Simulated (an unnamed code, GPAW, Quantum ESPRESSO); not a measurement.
# Angle-resolved view of the (001) face of PtTe (12-atom slab), part 4 of 9

How far below the vacuum do the levels of the (001) face of PtTe (12-atom slab) lie, and where along the normal do they sit?

What experiments report for this system:
- Band energy, surface band crossing at M-bar relative to Fermi level: -1.4 eV (ARPES, 11 eV laser, curvature analysis; crystal cleaved in vacuum; 7 K; very weak surface-band feature, read from a curvature plot and assigned by comparison with theory). “Electronic and topological properties of the van der Waals layered superconductor PtTe”, 2022, arxiv:2203.06655.

unnamed code, Quantum ESPRESSO 7.5 and GPAW 26.7.0; DFT, LDA, plane-wave PAW, default files, scalar-relativistic (the session's first sound run).

So far, work function, upper face (eV): step 3 (relaxing the atoms) 4.73; step 4 (bands by layer) 4.79.

### 5. With spin–orbit coupling

This step: DFT, LDA, plane-wave PAW, default files, with spin-orbit coupling (unnamed code).

Spin–orbit coupling splits and shifts levels of heavy atoms, so the bands are solved again with spinors.

input.yaml

```yaml
crystal:
  lattice:
    - [3.9631322524, 0.0, 0.0]
    - [-1.9815661262, 3.4321732092, 0.0]
    - [0.0, 0.0, 30.2387546431]
  atoms:
    - { symbol: Te, position: [0.6666666667, 0.3333333333, 0.7790507022] }
    - { symbol: Pt, position: [0.3333333333, 0.6666666667, 0.7397940584] }
    - { symbol: Pt, position: [0.0, 0.0, 0.6924693232] }
    - { symbol: Te, position: [0.6666666667, 0.3333333333, 0.6525296804] }
    - { symbol: Te, position: [0.3333333333, 0.6666666667, 0.564762715] }
    - { symbol: Pt, position: [0.0, 0.0, 0.524451229] }
    - { symbol: Pt, position: [0.6666666667, 0.3333333333, 0.475548771] }
    - { symbol: Te, position: [0.3333333333, 0.6666666667, 0.435237285] }
    - { symbol: Te, position: [0.0, 0.0, 0.3474703196] }
    - { symbol: Pt, position: [0.6666666667, 0.3333333333, 0.3075306768] }
    - { symbol: Pt, position: [0.3333333333, 0.6666666667, 0.2602059416] }
    - { symbol: Te, position: [0.0, 0.0, 0.2209492978] }
kpoints:
  mp_grid: { grid: [12, 12, 1] }
  band_path:
    path:
      - [0.3333333333333, 0.3333333333333, 0.0]
      - [0.0, 0.0, 0.0]
      - [0.5, 0.0, 0.0]
      - [0.3333333333333, 0.3333333333333, 0.0]
    npoints: 20
scf:
  occupations: { method: fermi_dirac, width: 0.02 }
  n_extra_bands: 30
hamiltonian:
  xc: lda
  pseudopotentials: { kind: paw_fr }
output:
  forces: true
  write_potential: true
  volumetric_format: []
  fatbands: true
magnetization:
  noncollinear: true
  spin_orbit: true
```

Run with:

```
dft run input.yaml --threads 4 --pin off --max-ram 14336MiB --backend cpu --events-out ev --progress --plain --runs-dir out
```

Numbers of over 12 decimals in the logs are rounded to 6 here.

The log of the run:

```text
[...]
non-collinear run that drives no moment, with spin-orbit: no starting moment large enough to seed its density (crystal.atoms[].spin), no starting occupations that ask for one, no magnetisation constraint and no magnetic field, so the semilocal B_xc is pinned to zero
Crystal: 12 atoms, lattice volume = 411.312 Å³
Basis set: ecut = 420 eV, 8141 PW (Γ)
Bands: 234, of which v1, the nominal top of the filled ones, is band 204 counted from 1 (203 counted from 0)
Symmetry: 12 space group operations + 12 with time reversal
[...]
k-points: 19 of 144
Projection manifold: j_resolved (fully-relativistic pseudo-atomic orbitals)
[...]
SCF iter   1: F=—  HF=-114654.142316 eV  |F-HF|=—  |Δ(HF+E_count)|=         —  Δρ=4.98e-2  dr2=7.94e0  dr2_m=0.00e0 (ungated)  ethr=3.10e-3  |M|=0.00e0 ∫|m|=0.00e0 μB  |m|>n=0.0e0 m-floor=0.0e0 τ_xc=0.0e0  β_m=1.00  ⟨swp⟩=6.7  Hψ=9902  notcnv=0  defer=236
[...]
spin=Noncollinear: LDOS preconditioning applied to the charge; magnetization (m_x, m_y, m_z) channels mix plain (no charge-response kernel on spin).
SCF iter   2: F=—  HF=-114653.080881 eV  |F-HF|=—  |Δ(HF+E_count)|=    1.06e0  Δρ=3.33e-2  dr2=4.31e0  dr2_m=0.00e0 (ungated)  ethr=3.10e-3  |M|=0.00e0 ∫|m|=0.00e0 μB  |m|>n=0.0e0 m-floor=0.0e0 τ_xc=0.0e0  β_m=0.81  ⟨swp⟩=3.0  Hψ=4577  notcnv=0  defer=398
[...]
SCF iter   8: F=-114651.822737 eV  HF=-114651.822737 eV  |F-HF|=3.43e-9  |Δ(HF+E_count)|=   5.44e-8  Δρ=2.02e-6  dr2=1.32e-8  dr2_m=0.00e0 (ungated)  ethr=4.90e-11  |M|=0.00e0 ∫|m|=0.00e0 μB  |m|>n=0.0e0 m-floor=0.0e0 τ_xc=0.0e0  ⟨swp⟩=22.5  Hψ=19597  notcnv=0
SCF 1 converged in 8 iterations: F = -114651.822737 eV  dr2 = 1.32e-8
[...]
SCF converged after 8 iterations
Magnetization: |M| = 0.0000 μB,  M = (+0.0000, +0.0000, +0.0000) μB
Absolute magnetization: 0.0000 μB (∫|m|)
  site 0: m = (+0.0000, +0.0000, +0.0000) μB, |m| = 0.0000 μB  (R = 1.06 Å)
  site 1: m = (+0.0000, +0.0000, +0.0000) μB, |m| = 0.0000 μB  (R = 1.06 Å)
  site 2: m = (+0.0000, +0.0000, +0.0000) μB, |m| = 0.0000 μB  (R = 1.07 Å)
  site 3: m = (+0.0000, +0.0000, +0.0000) μB, |m| = 0.0000 μB  (R = 1.07 Å)
  site 4: m = (+0.0000, +0.0000, +0.0000) μB, |m| = 0.0000 μB  (R = 1.07 Å)
  site 5: m = (+0.0000, +0.0000, +0.0000) μB, |m| = 0.0000 μB  (R = 1.07 Å)
  site 6: m = (+0.0000, +0.0000, +0.0000) μB, |m| = 0.0000 μB  (R = 1.07 Å)
  site 7: m = (+0.0000, +0.0000, +0.0000) μB, |m| = 0.0000 μB  (R = 1.07 Å)
  site 8: m = (+0.0000, +0.0000, +0.0000) μB, |m| = 0.0000 μB  (R = 1.07 Å)
  site 9: m = (+0.0000, +0.0000, +0.0000) μB, |m| = 0.0000 μB  (R = 1.07 Å)
  site 10: m = (+0.0000, +0.0000, +0.0000) μB, |m| = 0.0000 μB  (R = 1.06 Å)
  site 11: m = (+0.0000, +0.0000, +0.0000) μB, |m| = 0.0000 μB  (R = 1.06 Å)
Free energy (F): -114651.822737 eV
[...]
Internal energy: -114651.817363 eV  (E = F + TS)
E sigma→0 (E₀):  -114651.820050 eV
Entropy (-TS):   -0.005374 eV (-0.448 meV/atom)
Fermi energy:    7.784248 eV
[...]
--- Forces (eV/Å), atoms counted from 1 ---
  atom   1  Te     0.00000000     0.00000000     0.11524300
  atom   2  Pt     0.00000000     0.00000000    -0.14117515
  atom   3  Pt    -0.00000000     0.00000000     0.14275479
  atom   4  Te    -0.00000000     0.00000000    -0.13824312
  atom   5  Te    -0.00000000     0.00000000    -0.11644569
  atom   6  Pt     0.00000000     0.00000000    -0.39280270
  atom   7  Pt     0.00000000    -0.00000000     0.39280270
  atom   8  Te     0.00000000    -0.00000000     0.11644569
  atom   9  Te     0.00000000    -0.00000000     0.13824312
  atom  10  Pt     0.00000000     0.00000000    -0.14275479
  atom  11  Pt     0.00000000    -0.00000000     0.14117515
  atom  12  Te     0.00000000    -0.00000000    -0.11524300
  max |Σ_I F_I| component: 2.11e-17 eV/Å
--- Band table (eV; the first three rows and the last of 19) ---
  k-point 0: bands = [... 200 lower, 9.0764, 9.0764, 9.3630, 9.3630, 9.4071, 9.4071, 9.8282, 9.8282, ... 26 higher]
  k-point 1: bands = [... 200 lower, 8.8498, 8.8498, 8.9728, 8.9728, 9.5186, 9.5186, 9.5930, 9.5930, ... 26 higher]
  k-point 2: bands = [... 200 lower, 8.4785, 8.4785, 8.7341, 8.7341, 8.9247, 8.9247, 9.2717, 9.2717, ... 26 higher]
  k-point 18: bands = [... 200 lower, 6.8012, 6.8012, 6.8027, 6.8027, 7.0627, 7.0627, 7.0972, 7.0972, ... 26 higher]
```

Wall time 30 min (4 threads of Arm Neoverse V1, shared host); peak memory 7.9 GiB.

Numbers from this step:

```yaml
free_energy: -114651.8227 eV
energy_at_zero_smearing: -114651.8201 eV
smearing_term_ts: 0.005374 eV
fermi_energy: 7.784 eV
work_function_upper_face: 4.776 eV
work_function_lower_face: 4.776 eV
```

Electronic bands along the path, in eV, zero at the Fermi level; # counts the bands kept:

```
  point    #41    #42    #43    #44    #49    #50    #55    #56
      K  -1.25  -1.25  -1.21  -1.21  -0.98  -0.98  -0.67  -0.67
halfway  -0.83  -0.83  -0.62  -0.62   0.10   0.10   1.11   1.11
      Γ   0.57   0.57   0.69   0.69   1.58   1.58   2.32   2.32
halfway  -0.36  -0.36  -0.16  -0.16   0.38   0.38   1.49   1.49
      M  -1.55  -1.55  -1.46  -1.46  -1.18  -1.18   0.32   0.32
halfway  -1.56  -1.56  -1.54  -1.54  -0.66  -0.66  -0.21  -0.21
      K  -1.25  -1.25  -1.21  -1.21  -0.98  -0.98  -0.67  -0.67
```

Side by side:

```
                      quantity  this run  base run  difference
work function, upper face (eV)    4.7761     4.794     -0.0179
work function, lower face (eV)    4.7761     4.794     -0.0179
```

Of the bands kept, 20 cross the Fermi level on this path (spinor bands, one electron each).

### 6. Core levels by total-energy differences

This step: DFT, LDA, plane-wave PAW, default files, scalar-relativistic (unnamed code).

System of this step: TePt. The cell holds 48 atoms: 24 Te and 24 Pt. Its edges and angles: a = 7.926 Å, b = 7.926 Å, c = 30.239 Å, α = 90.0°, β = 90.0°, γ = 120.0°. It derives from TePt. How the cell was made: stoichiometric; both faces alike. Regions: L1, 4 atoms (4 Te); L2, 4 atoms (4 Pt); L3, 4 atoms (4 Pt); mid, 8 atoms (8 Pt); rest, 28 atoms (20 Te and 8 Pt). Vacuum lies along c.

Core levels are what XPS measures. Each chosen atom gets a core hole in a self-consistent pass of its own, in a cell repeated 2×2×1 to part the hole from its images.

input.yaml

```yaml
crystal:
  lattice:
    - [7.9262645049, 0.0, 0.0]
    - [-3.9631322524, 6.8643464183, 0.0]
    - [0.0, 0.0, 30.2387546431]
  atoms:
    - { symbol: Te_h, position: [0.3333333333, 0.1666666667, 0.7790507022] }
    - { symbol: Te, position: [0.3333333333, 0.6666666667, 0.7790507022] }
    - { symbol: Te, position: [0.8333333333, 0.1666666667, 0.7790507022] }
    - { symbol: Te, position: [0.8333333333, 0.6666666667, 0.7790507022] }
    - { symbol: Pt_h, position: [0.1666666667, 0.3333333333, 0.7397940584] }
    - { symbol: Pt, position: [0.1666666667, 0.8333333333, 0.7397940584] }
    - { symbol: Pt, position: [0.6666666667, 0.3333333333, 0.7397940584] }
    - { symbol: Pt, position: [0.6666666667, 0.8333333333, 0.7397940584] }
    - { symbol: Pt_h, position: [0.0, 0.0, 0.6924693232] }
    - { symbol: Pt, position: [0.0, 0.5, 0.6924693232] }
    - { symbol: Pt, position: [0.5, 0.0, 0.6924693232] }
    - { symbol: Pt, position: [0.5, 0.5, 0.6924693232] }
    - { symbol: Te, position: [0.3333333333, 0.1666666667, 0.6525296804] }
    - { symbol: Te, position: [0.3333333333, 0.6666666667, 0.6525296804] }
    - { symbol: Te, position: [0.8333333333, 0.1666666667, 0.6525296804] }
    - { symbol: Te, position: [0.8333333333, 0.6666666667, 0.6525296804] }
    - { symbol: Te, position: [0.1666666667, 0.3333333333, 0.564762715] }
    - { symbol: Te, position: [0.1666666667, 0.8333333333, 0.564762715] }
    - { symbol: Te, position: [0.6666666667, 0.3333333333, 0.564762715] }
    - { symbol: Te, position: [0.6666666667, 0.8333333333, 0.564762715] }
    - { symbol: Pt_h, position: [0.0, 0.0, 0.524451229] }
    - { symbol: Pt, position: [0.0, 0.5, 0.524451229] }
    - { symbol: Pt, position: [0.5, 0.0, 0.524451229] }
    - { symbol: Pt, position: [0.5, 0.5, 0.524451229] }
    - { symbol: Pt, position: [0.3333333333, 0.1666666667, 0.475548771] }
    - { symbol: Pt, position: [0.3333333333, 0.6666666667, 0.475548771] }
    - { symbol: Pt, position: [0.8333333333, 0.1666666667, 0.475548771] }
    - { symbol: Pt, position: [0.8333333333, 0.6666666667, 0.475548771] }
    - { symbol: Te, position: [0.1666666667, 0.3333333333, 0.435237285] }
    - { symbol: Te, position: [0.1666666667, 0.8333333333, 0.435237285] }
    - { symbol: Te, position: [0.6666666667, 0.3333333333, 0.435237285] }
    - { symbol: Te, position: [0.6666666667, 0.8333333333, 0.435237285] }
    - { symbol: Te, position: [0.0, 0.0, 0.3474703196] }
    - { symbol: Te, position: [0.0, 0.5, 0.3474703196] }
    - { symbol: Te, position: [0.5, 0.0, 0.3474703196] }
    - { symbol: Te, position: [0.5, 0.5, 0.3474703196] }
    - { symbol: Pt, position: [0.3333333333, 0.1666666667, 0.3075306768] }
    - { symbol: Pt, position: [0.3333333333, 0.6666666667, 0.3075306768] }
    - { symbol: Pt, position: [0.8333333333, 0.1666666667, 0.3075306768] }
    - { symbol: Pt, position: [0.8333333333, 0.6666666667, 0.3075306768] }
    - { symbol: Pt, position: [0.1666666667, 0.3333333333, 0.2602059416] }
    - { symbol: Pt, position: [0.1666666667, 0.8333333333, 0.2602059416] }
    - { symbol: Pt, position: [0.6666666667, 0.3333333333, 0.2602059416] }
    - { symbol: Pt, position: [0.6666666667, 0.8333333333, 0.2602059416] }
    - { symbol: Te, position: [0.0, 0.0, 0.2209492978] }
    - { symbol: Te, position: [0.0, 0.5, 0.2209492978] }
    - { symbol: Te, position: [0.5, 0.0, 0.2209492978] }
    - { symbol: Te, position: [0.5, 0.5, 0.2209492978] }
kpoints:
  mp_grid: { grid: [3, 3, 1] }
scf:
  occupations: { method: fermi_dirac, width: 0.02 }
  n_extra_bands: 11
hamiltonian:
  xc: lda
  pseudopotentials: { kind: paw }
output:
  forces: true
  write_potential: true
  volumetric_format: []
  core_levels:
    shells: { Pt_h: "4f", Te_h: "3d" }
    counted_from: fermi_level
    add_spin: always
```

The log of the run:

```text
scf.n_extra_bands = 11 over 408 filled bands (N_el = 816.0): the run solves 419 bands
Engine: dft, aarch64-unknown-linux-gnu
Pseudopotentials: kind: paw
Pseudopotential: Te, paw, valence charge 16, recommended cutoff 420 eV (normal), Te.paw
Pseudopotential: Pt, paw, valence charge 18, recommended cutoff 420 eV (normal), Pt.paw
Functional definition: SPW92
  exchange = slater_x
  correlation = pw_c
Crystal: 48 atoms, lattice volume = 1645.249 Å³
Basis set: ecut = 420 eV, 32171 PW (Γ)
Bands: 419, of which v1, the nominal top of the filled ones, is band 408 counted from 1 (407 counted from 0)
Symmetry: 1 space group operations
Space group: P1 (ITA 1), of the structure as read, at distance tolerance 1.2e-4 Å
k-points: 5 of 9 (time reversal used)
Non-local potential: Te, projectors of the file, l = 0: 2, l = 1: 2, l = 2: 2, l = 3: 2
Non-local potential: Pt, projectors of the file, l = 0: 3, l = 1: 2, l = 2: 2, l = 3: 1
PAW form: soft (Blöchl's): semilocal exchange-correlation on the pseudo side does not see the compensation charge
PAW frozen core: Te, regenerated for the run's functional, and the local potential with it (the file was generated under x = pbe(κ = 0.804, μ = 0.219515), c = pbe(β = 0.066725))
PAW frozen core: Pt, regenerated for the run's functional, and the local potential with it (the file was generated under x = pbe(κ = 0.804, μ = 0.219515), c = pbe(β = 0.066725))
PAW one-centre angular grid: Te, 590 points (default); XC on 64 Gauss nodes
PAW one-centre angular grid: Pt, 590 points (default); XC on 64 Gauss nodes
Initial density: superposition of atomic densities (neutral atoms: chi_scale 0, normalization atom), corrected by the library's trained network
Initial wavefunctions: pseudopotential atomic-orbital guess
Functional: x = slater, c = lda
SCF iter   1: F=—  HF=-457747.232639 eV  |F-HF|=—  |Δ(HF+E_count)|=         —  Δρ=5.45e-3  dr2=5.44e-1  ethr=1.77e-3  ⟨swp⟩=7.2  Hψ=8829  notcnv=0
preconditioner: auto → LDOS  [insulator: Δε(μ)=0.126 eV  Ē_g=5.142 eV  σ=0.020 eV  W_gap=0.82  n_scr=352 (ndim 8)  ℏωp=17.9 eV  f_vac=0.351  D(μ)=10.40/eV (n_scr^D=40)  ε∞_Penn≈13.2  β→1.0]
SCF iter   2: F=—  HF=-457747.239857 eV  |F-HF|=—  |Δ(HF+E_count)|=   7.22e-3  Δρ=3.38e-3  dr2=7.39e-1  ethr=6.67e-5  ⟨swp⟩=3.2  Hψ=4572  notcnv=0  defer=6
SCF iter   3: F=—  HF=-457747.116548 eV  |F-HF|=—  |Δ(HF+E_count)|=   1.23e-1  Δρ=1.15e-3  dr2=8.95e-2  ethr=6.67e-5  ⟨swp⟩=3.2  Hψ=3733  notcnv=0  defer=6
SCF iter   4: F=—  HF=-457747.100921 eV  |F-HF|=—  |Δ(HF+E_count)|=   1.56e-2  Δρ=3.39e-4  dr2=2.37e-3  ethr=1.10e-5  ⟨swp⟩=2.0  Hψ=3008  notcnv=0  defer=6
SCF iter   5: F=—  HF=-457747.100010 eV  |F-HF|=—  |Δ(HF+E_count)|=   9.11e-4  Δρ=7.95e-5  dr2=1.88e-4  ethr=2.91e-7  ⟨swp⟩=3.0  Hψ=4257  notcnv=0  defer=6
SCF iter   6: F=—  HF=-457747.099911 eV  |F-HF|=—  |Δ(HF+E_count)|=   9.89e-5  Δρ=2.09e-5  dr2=1.91e-5  ethr=2.31e-8  ⟨swp⟩=2.4  Hψ=3237  notcnv=0  defer=6
SCF iter   7: F=—  HF=-457747.102358 eV  |F-HF|=—  |Δ(HF+E_count)|=   2.45e-3  Δρ=6.61e-6  dr2=1.47e-6  ethr=2.34e-9  ⟨swp⟩=2.2  Hψ=3002  notcnv=0  defer=6
SCF iter   8: F=-457747.102358 eV  HF=-457747.102358 eV  |F-HF|=6.17e-9  |Δ(HF+E_count)|=   2.43e-7  Δρ=2.44e-6  dr2=8.79e-8  ethr=1.23e-11  ⟨swp⟩=13.2  Hψ=17242  notcnv=0
SCF 1 converged in 8 iterations: F = -457747.102358 eV  dr2 = 8.79e-8
[...]
WARN: The output density's exchange-correlation potential varies sharply where the density is thin. Do not read a vacuum level from v_tot or v_xc, or from such a field of the output density. On a cell that repeats whose density bears no net charge and no dipole along the vacuum's axis use v_es (v_loc + v_h of the components); under efield.dipole_correction with no amplitude use v_es + v_field, which holds any externa [...]
── core hole 1/4: 3d of Te_h 0 ──
── 3d of Te_h 0: 572.563 eV over the cell without the hole, in 14 iterations ──
── core hole 2/4: 4f of Pt_h 4 ──
── 4f of Pt_h 4: 72.666 eV over the cell without the hole, in 22 iterations ──
── core hole 3/4: 4f of Pt_h 8 ──
```

The job ended after 35 min (4 threads; peak memory 13 GiB).

The run was cut off at the time limit after its SCF loop had closed; no result of it is taken.

[end of part 4 of 9]

[Logs are printed without paths, hosts, clocks, repeated set-up lines and the standing remarks that a program may print on its own settings, such as how far it seeks lower states.]

[Hosts, paths, dates, database ids (printed as entryN), source tags and the programs' standing remarks are cut or masked in the printed files.]

[Maps of the electrostatic potential energy from the unnamed code leave out the sawtooth potential of an applied field or a dipole correction, so their vacuum need not be flat; work functions include it.]
